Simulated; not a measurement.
## H_i (6-fold void) in AlH3 (Fd-3m): charge-transition levels and formation energies

Wanted: the transition levels of a self-interstitial in AlH3 (Fd-3m), from a cell of 64 host atoms with 1 H put in.

Main program and level: unnamed code; place-levels on PBEsol runs: charge-transition levels and formation energies with image-charge correction and potential alignment at the atomic sites.

## 1. Set-up

The cell holds 65 atoms: 16 Al and 49 H. Its edges and angles: a = 9.021 Å, b = 9.021 Å, c = 9.021 Å, α = 90.0°, β = 90.0°, γ = 90.0°. It derives from AlH3 (space group Fd-3m). Nearest the centre at fractional (0.930, 0.930, 0.930): H65 at 0.00 Å, H30 at 2.29 Å, H39 at 2.29 Å, H21 at 2.29 Å, H52 at 2.30 Å, H60 at 2.30 Å, H44 at 2.30 Å, Al4 at 2.84 Å.

The host's dielectric constants go in as inputs: 3.61 for the electrons alone, 7.73 with the ions, from a response run on this crystal (DFPT, PBEsol) at that run's own cell.

The cell's shortest repeat is 9.0 Å.

## 2. Charge states

A transition level is the Fermi level at which two charge states cost the same, so each charge needs its own total energy, at its own relaxed structure.

Random displacements of about 0.05 Å break the site symmetry at the start, so that the relaxation can reach a distorted minimum if there is one. Forces are taken at one point at (¼, ¼, ¼). The cell holds 1 electron more than the neutral one, with a uniform background that keeps it neutral on the whole.

The sampling was tested on the host first: at the k-points planned (1x1x1 shifted 0.25 0.25 0.25) its energy lies 0.000 eV an atom from the dense-mesh value, under the bound of 0.02 eV set for this test; that bounds the host's error, not the defect's.

One state's input; the others differ in charge, spin, start and seed, and in occupations where the table says so.

The input, qm1.relax/input.yaml:

```yaml
crystal:
  lattice:
    - [9.02102757, 0.0, 0.0]
    - [0.0, 9.02102757, 0.0]
    - [0.0, 0.0, 9.02102757]
  atoms:
    - { symbol: Al, position: [0.125, 0.375, 0.875] }
    - { symbol: Al, position: [0.125, 0.875, 0.375] }
    - { symbol: Al, position: [0.625, 0.375, 0.375] }
    - { symbol: Al, position: [0.625, 0.875, 0.875] }
    - { symbol: Al, position: [0.375, 0.125, 0.875] }
    - { symbol: Al, position: [0.375, 0.625, 0.375] }
    - { symbol: Al, position: [0.875, 0.125, 0.375] }
    - { symbol: Al, position: [0.875, 0.625, 0.875] }
    - { symbol: Al, position: [0.375, 0.375, 0.625] }
    - { symbol: Al, position: [0.375, 0.875, 0.125] }
    - { symbol: Al, position: [0.875, 0.375, 0.125] }
    - { symbol: Al, position: [0.875, 0.875, 0.625] }
    - { symbol: Al, position: [0.125, 0.125, 0.625] }
    - { symbol: Al, position: [0.125, 0.625, 0.125] }
    - { symbol: Al, position: [0.625, 0.125, 0.125] }
    - { symbol: Al, position: [0.625, 0.625, 0.625] }
    - { symbol: H, position: [0.0, 0.0, 0.30329928] }
    - { symbol: H, position: [0.0, 0.5, 0.80329928] }
    - { symbol: H, position: [0.5, 0.0, 0.80329928] }
    - { symbol: H, position: [0.5, 0.5, 0.30329928] }
    - { symbol: H, position: [0.0, 0.0, 0.69670072] }
    - { symbol: H, position: [0.0, 0.5, 0.19670072] }
    - { symbol: H, position: [0.5, 0.0, 0.19670072] }
    - { symbol: H, position: [0.5, 0.5, 0.69670072] }
    - { symbol: H, position: [0.0, 0.30329928, 0.0] }
    - { symbol: H, position: [0.0, 0.80329928, 0.5] }
    - { symbol: H, position: [0.5, 0.30329928, 0.5] }
    - { symbol: H, position: [0.5, 0.80329928, 0.0] }
    - { symbol: H, position: [0.0, 0.19670072, 0.5] }
    - { symbol: H, position: [0.0, 0.69670072, 0.0] }
    - { symbol: H, position: [0.5, 0.19670072, 0.0] }
    - { symbol: H, position: [0.5, 0.69670072, 0.5] }
    - { symbol: H, position: [0.30329928, 0.0, 0.0] }
    - { symbol: H, position: [0.30329928, 0.5, 0.5] }
    - { symbol: H, position: [0.80329928, 0.0, 0.5] }
    - { symbol: H, position: [0.80329928, 0.5, 0.0] }
    - { symbol: H, position: [0.19670072, 0.0, 0.5] }
    - { symbol: H, position: [0.19670072, 0.5, 0.0] }
    - { symbol: H, position: [0.69670072, 0.0, 0.0] }
    - { symbol: H, position: [0.69670072, 0.5, 0.5] }
    - { symbol: H, position: [0.25, 0.25, 0.94670072] }
    - { symbol: H, position: [0.25, 0.75, 0.44670072] }
    - { symbol: H, position: [0.75, 0.25, 0.44670072] }
    - { symbol: H, position: [0.75, 0.75, 0.94670072] }
    - { symbol: H, position: [0.25, 0.25, 0.55329928] }
    - { symbol: H, position: [0.25, 0.75, 0.05329928] }
[... 10 lines left out ...]
    - { symbol: H, position: [0.44670072, 0.25, 0.75] }
    - { symbol: H, position: [0.44670072, 0.75, 0.25] }
    - { symbol: H, position: [0.94670072, 0.25, 0.25] }
    - { symbol: H, position: [0.94670072, 0.75, 0.75] }
    - { symbol: H, position: [0.05329928, 0.25, 0.75] }
    - { symbol: H, position: [0.05329928, 0.75, 0.25] }
    - { symbol: H, position: [0.55329928, 0.25, 0.25] }
    - { symbol: H, position: [0.55329928, 0.75, 0.75] }
  supercell: [1, 1, 1]
  defects:
    - { interstitial: { symbol: H, position: [0.93009, 0.93009, 0.93009] } }
total_charge: -1
basis:
  ecutwfc: 420
  xc_grid: 2
hamiltonian:
  xc: pbesol
kpoints:
  mp_grid: { grid: [1, 1, 1], shift: [0.25, 0.25, 0.25] }
scf:
  occupations: { method: fixed }
  max_iter: 60
output:
  forces: true
  charged_corrections: { epsilon: 3.61, static_epsilon: 7.73 }
relax:
  f_tol: 0.02
  max_steps: 80
  random_displacement: { amplitude: 0.05, seed: 6831 }
checkpoint:
  write: "../qm1.relax.run"
  compress: false
  write_wavefunctions: true
  write_every: 100000
```

Command:

```
dft run input.yaml --threads 4 --pin off --max-ram 7536MiB --backend cpu --events-out ev --progress --plain --runs-dir out
```

Defect states can disperse in a cell of this size, so the energy is taken again at a 2×2×2 shifted mesh, on the relaxed structure.

The run of this state that the levels use, under PBEsol:

The input, qm1.point/input.yaml:

```yaml
crystal:
  checkpoint: "../qm1.relax.run"
  host: checkpoint
total_charge: -1
basis:
  ecutwfc: 420
  xc_grid: 2
hamiltonian:
  xc: pbesol
kpoints:
  mp_grid: { grid: [2, 2, 2], shift: [0.5, 0.5, 0.5] }
scf:
  occupations: { method: fermi_dirac, width: 0.01 }
  max_iter: 60
output:
  forces: true
  eigenvalues: true
  charged_corrections:
    epsilon: 3.61
    static_epsilon: 7.73
    defect_position: [0.93009, 0.93009, 0.93009]
  eigenstates: { localisation: true }
  populations: true
  band_densities: [{ bands: [v1, v1] }, { bands: [c1, c1] }]
  write_density: true
  write_potential: true
  volumetric_format: npy
checkpoint:
  read: "../qm1.relax.run"
  write: "../qm1.point.run"
  compress: false
  write_wavefunctions: false
  write_every: 100000
```

Relaxations under PBEsol at one point at (¼, ¼, ¼); times on 4 threads of Arm Neoverse V1, shared host:

```tsv
charge	moment (μB)	occupations	outcome	steps	largest displacement against the far atoms (Å)	time
−1	0	fixed	converged	11	1.23	28 s
0	1	fixed	converged	7	0.31	40 s
+1	0	fixed	not converged	-	-	11 s
+1	0	fermi-dirac	converged	37	2.12	89 s
+1	2	fixed	converged	9	0.41	56 s
```

Single points under PBEsol at a 2×2×2 shifted mesh; times on 4 threads of Arm Neoverse V1, shared host:

```tsv
charge	moment (μB)	occupations	outcome	time
−1	0	fermi-dirac	converged	20 s
0	1	fermi-dirac	converged	49 s
+1	0	fermi-dirac	converged	19 s
+1	2	fermi-dirac	converged	49 s
```

Distances (Å) from H65 to the nearest atoms after relaxation with PBEsol:

```tsv
charge	moment (μB)	1.	2.	3.	4.	5.	6.
−1	0	Al 1.87	Al 1.87	Al 1.89	H 2.10	H 2.10	H 2.11
0	1	H 2.36	H 2.36	H 2.37	H 2.55	H 2.55	H 2.55
+1	0	H 0.76	H 2.55	H 2.55	H 2.65	H 2.66	H 2.93
+1	2	H 2.40	H 2.40	H 2.40	H 2.63	H 2.63	H 2.63
```

## 3. Placing the levels, PBEsol

A charged cell interacts with its images and the background, and its potential has another zero than the host's. place-levels removes the first by a point-charge model, screened by the static dielectric constant since the ions have relaxed around the charge, and the second by comparing potentials at atoms far from the defect.

The host is a run of the defect-free crystal in the same cutoffs, grids and k-points, so that basis and sampling errors cancel in part in the differences. Its band edges come from a run of the primitive cell that searches the zone for them. Chemical potentials are energies per atom of H (H2 molecule), run with the same functional and cutoff.

The input, levels.point.yaml:

```yaml
host:
  run: host.point.run
  levels_from: { run: edges.point.run }
states: [qm1.point.run, q0_M1.point.run, qp1.point.run, qp1_M2.point.run]
geometry_from:
  qm1.point.run: qm1.relax.run
  q0_M1.point.run: q0_M1.relax.run
  qp1.point.run: qp1.relax_smeared.run
  qp1_M2.point.run: qp1_M2.relax.run
  host.point.run: host.relax.run
chemical_potentials:
  H:
    energy: -15.609288
    dataset: "<sha256 of the dataset>"
epsilon: 3.61
static_epsilon: 7.73
vertical:
  - { from: qm1.point.run, to: qm1.point_neutral.run }
  - { from: qp1.point.run, to: qp1.point_neutral.run }
  - { from: qp1_M2.point.run, to: qp1_M2.point_neutral.run }
```

Command:

```
dft place-levels levels.point.yaml -- --threads 4 --pin off --max-ram 7536MiB
```

Numbers of over 12 decimals in the logs are rounded to 6 here.

Output:

```text
[... repeated set-up lines and file paths are left out, and long positions are rounded to six places ...]
(+1/0) 2.746 eV above the valence edge, 0.194 eV under the conduction edge; not on the lower envelope
(0/-1) 1.294 eV above the valence edge, 1.646 eV under the conduction edge; not on the lower envelope
(+1/-1) 2.020 eV above the valence edge, 0.920 eV under the conduction edge: charges between them are lowest nowhere
formation energy of charge +1: -0.508 eV with the Fermi level at the valence edge
formation energy of charge 0: +2.238 eV with the Fermi level at the valence edge
formation energy of charge -1: +3.532 eV with the Fermi level at the valence edge
vertical -1 to 0: no energy, since no alignment is typed
  the change from vertical[0].from (qm1.point.run) to vertical[0].to (qm1.point_neutral.run): by its potential at epsilon 3.61 it stands at 0.831 0.826 0.827, with an rms radius of about 2.7 Å (1.6 1.6 1.6 Å across the planes of the cell's vectors); [...]
vertical +1 to 0: no energy, since no alignment is typed
  the change from vertical[1].from (qp1.point.run) to vertical[1].to (qp1.point_neutral.run): by its potential at epsilon 3.61 it stands at 0.000 1.000 0.639, with an rms radius of about 3.6 Å (2.2 2.0 2.0 Å across the planes of the cell's vectors); [...]
vertical +1 to 0: no energy, since no alignment is typed
  the change from vertical[2].from (qp1_M2.point.run) to vertical[2].to (qp1_M2.point_neutral.run): by its potential at epsilon 3.61 it is spread over the cell along a vector, with an rms radius of about 7.5 Å (4.4 4.4 4.4 Å across the planes of the cell's [...]
  edges by pbesol of host.levels_from (edges.point.run), its mesh sampled to repeats of 38.27 Å (the valence edge +0.476 eV and the conduction edge -0.443 eV from those of the host's own run), gap 2.940 eV; the host is sampled to repeats of 25.52 Å
  the defect's cells are sampled to repeats of 25.52 Å, like sampling
  charge +1: -9159.3960 eV with its correction of +0.154 eV, at epsilon 7.73, aligned at sites: -0.1389 eV, mean over 4 atomic sites at or beyond 4.51 Å from the defect at [0.9301, 0.9301, 0.9301], with +0.000000 for the charge's moments and without [...]
  charge 0: +0.000 eV for its dipole among its images, +0.000 omitted
  charge -1: -9155.6241 eV with its correction of +0.172 eV, at epsilon 7.73, aligned at sites: +0.1206 eV, mean over 4 atomic sites at or beyond 4.51 Å from the defect at [0.9301, 0.9301, 0.9301], with +0.000000 for the charge's moments and without [...]
  charge +1: states[3] (qp1_M2.point.run) stands 3.334 eV higher, with a moment of 2.00 μB against 0.00
  states[3] (qp1_M2.point.run): levels filled in part (TS 0.009 eV): its energy is of no whole electron's
  of states[2] (qp1.point.run): how wide its charge is, is not read beside other atoms or cores, and a band state would take no correction. [...]
  of states[1] (q0_M1.point.run): its alignment with the host at atomic sites is doubtful: the cell is too small to show whether the defect's potential has decayed: take a larger one
  of states[0] (qm1.point.run): it parts from the run at its places by a charge that spreads by about 1.6 Å along one vector (1.6 Å or more is wide), by its potential at epsilon 3.61, taken for that of held ions (one typed too small widens it), where the cell [...]
  of states[3] (qp1_M2.point.run): it parts from the run at its places by a charge that spreads by about 4.4 Å along one vector (1.6 Å or more is wide), by its potential at epsilon 3.61, taken for that of held ions (one typed too small widens it), where the [...]
  of vertical[0].from (qm1.point.run): it parts from the run at its places by a charge that spreads by about 1.6 Å along one vector (1.6 Å or more is wide), by its potential at epsilon 3.61, taken for that of held ions (one typed too small widens it), where [...]
  of vertical[1].from (qp1.point.run): it parts from the run at its places by a charge that spreads by about 2.2 Å along one vector (1.6 Å or more is wide), by its potential at epsilon 3.61, taken for that of held ions (one typed too small widens it), where [...]
  vertical[2].from (qp1_M2.point.run): levels filled in part (TS 0.009 eV): its energy is of no whole electron's
  of vertical[2].from (qp1_M2.point.run): its sublattices stand up to 0.0361 Å off the host's, which by the two runs' forces adds about +0.01 eV to its energy against the host's, and moves the band edges: relax the crystal first, and build the cells on it; [...]
  of vertical[2].to (qp1_M2.point_neutral.run): it set out from the moments of a save, which an earlier run chose (saved_moments_taken)
```

Run time: 0.51 s. Hardware: 4 threads of Arm Neoverse V1, shared host.

Levels between the charges placed, in eV above the valence top:

```tsv
	gap (eV)	(+1/0)	(0/−1)
PBEsol	2.94	2.75	1.29
```

Corrections by state:

```tsv
charge	moment (μB)	image terms and alignment (eV)	band filling (eV)	ε used	over the lowest of its charge, as the program ranks them, band filling apart (eV)
+1	0.0	0.154	-	7.73	0.000
0	1.0	0.000	-	-	0.000
−1	0.0	0.172	-	7.73	0.000
+1	2.0	0.137	-	7.73	3.334
```

The charged structures listed were also run neutral, and place-levels reads from each pair, by the potential or the spins, how wide the charge is by which they differ; that can be the carrier of either run.

```tsv
charge	rms radius (Å)	spread where it is widest against the cell (Å)	wide from (Å)	reading
+1	3.6	2.23	1.56	wide
−1	2.7	1.57	1.56	wide
```

The neutral runs of these pairs need not share the spin of the lowest neutral state, and very wide values only mean spread over the cell.

From the program's caveats on the states, each cut to its opening words:

- charge +1: how wide its charge is, is not read beside other atoms or cores, and a band state would take no correction
- charge +1, 0 (1 μB), −1, +1 (2 μB): its alignment with the host at atomic sites is doubtful: the cell is too small to show whether the defect's potential has decayed: take a larger one
- charge −1: it parts from the run at its places by a charge that spreads by about 1.6 Å along one vector (1.6 Å or more is wide), by its potential at epsilon 3.61, taken [...]
- charge +1 (2 μB): it parts from the run at its places by a charge that spreads by about 4.4 Å along one vector (1.6 Å or more is wide), by its potential at epsilon 3.61, taken [...]
- charge +1 (2 μB): its sublattices stand up to 0.0361 Å off the host's, which by the two runs' forces adds about +0.01 eV to its energy against the host's, and moves the band [...]

The host's formation energy from the elements is -0.020 eV per atom; it sets how far the chemical potentials can move.

Limit set by the element alone; other compounds of these elements are not counted. Chemical potentials from the elements' reference states: Al 0.00 eV, H -0.03 eV. Formation energies (Al-rich), with the Fermi level at the valence top and at the conduction bottom (gap 2.94 eV):

```tsv
charge	at valence top (eV)	at conduction bottom (eV)	correction included (eV)
+1	-0.48	2.46	0.15
0	2.27	2.27	0.00
−1	3.56	0.62	0.17
```

```csv
Fermi level (eV),lowest formation energy (eV)
0.00,-0.48
0.27,-0.21
0.53,0.05
0.80,0.32
1.07,0.59
1.34,0.85
1.60,1.12
1.87,1.39
2.14,1.42
2.41,1.15
2.67,0.89
2.94,0.62
```

Limit set by the element alone; other compounds of these elements are not counted. Chemical potentials from the elements' reference states: H 0.00 eV, Al -0.08 eV. Formation energy by charge state (H-rich; gap 2.94 eV):

```tsv
charge	at valence top (eV)	at conduction bottom (eV)	correction included (eV)
+1	-0.51	2.43	0.15
0	2.24	2.24	0.00
−1	3.53	0.59	0.17
```

(Fermi level (eV), lowest formation energy (eV)): (0.00, -0.51), (0.27, -0.24), (0.53, 0.03), (0.80, 0.29), (1.07, 0.56), (1.34, 0.83), (1.60, 1.10), (1.87, 1.36), (2.14, 1.39), (2.41, 1.13), (2.67, 0.86), (2.94, 0.59)

## 4. Results

```json
{
 "gap of the host": "2.94 eV (PBEsol)",
 "level (plus 1/0)": "2.75 eV above the valence top, not a change between lowest states",
 "level (0/minus 1)": "1.29 eV above the valence top, not a change between lowest states",
 "level (plus 1/minus 1)": "2.02 eV above the valence top",
 "lowest of the charges placed, just above the valence top (0.02 eV)": "+1",
 "lowest of the charges placed, just below the conduction bottom (0.02 eV)": "−1",
 "lowest formation energy at mid-gap of the charges run, Al-rich": "0.99 eV",
 "lowest formation energy at mid-gap of the charges run, H-rich": "0.96 eV",
 "standing of these levels": "doubtful, see below"
}
```

What this shows: Of the charges placed (−1, 0 and +1), the lowest changes at 2.02 eV (+1/−1) above the valence top, in a gap of 2.94 eV. A neutral run at a charged structure lies 0.11 eV below the neutral state placed. Unless it holds a band carrier, charge 0 isn't at its lowest here, and with that energy the steps would read (+1/0) 2.63 eV and (0/−1) 1.41 eV, which can change which charges are lowest. (+1/−1) passes over charge 0, which lies 0.73 eV above the two there; a lower structure or spin state of it, if missed, would change that. Charges above +1 and below −1 were not placed, so these runs say nothing of levels that involve them. States placed: +1 at 0 μB and 2 μB; 0 at 1 μB; −1 at 0 μB. Other spin states or structures, where not listed, weren't placed. At charge −1 and +1 the atom put in ends up to 1.2 Å from its starting place, so the name tells the start alone and the levels can join different sites. The program doubts the alignment of potentials for at least one state, a sign that the cell is small. What this leaves open: PBEsol makes the gap too small and tends to spread out bound carriers.

[Logs are printed without paths, hosts, clocks, repeated set-up lines and the standing remarks that a program may print on its own settings, such as how far it seeks lower states.]

[Hosts, paths, dates, database ids (printed as entryN), source tags and the programs' standing remarks are cut or masked in the printed files.]

[Where a table of states has a column of steps, it counts the stored structures, which are thinned; the runs took as many ionic steps or more.]

[A defect's name tells the site on which it was built; relaxed atoms can leave that site.]

[For some hosts the program warned that the k-mesh of the response run may be too coarse for force constants and the static dielectric constant; such warnings are not shown here.]
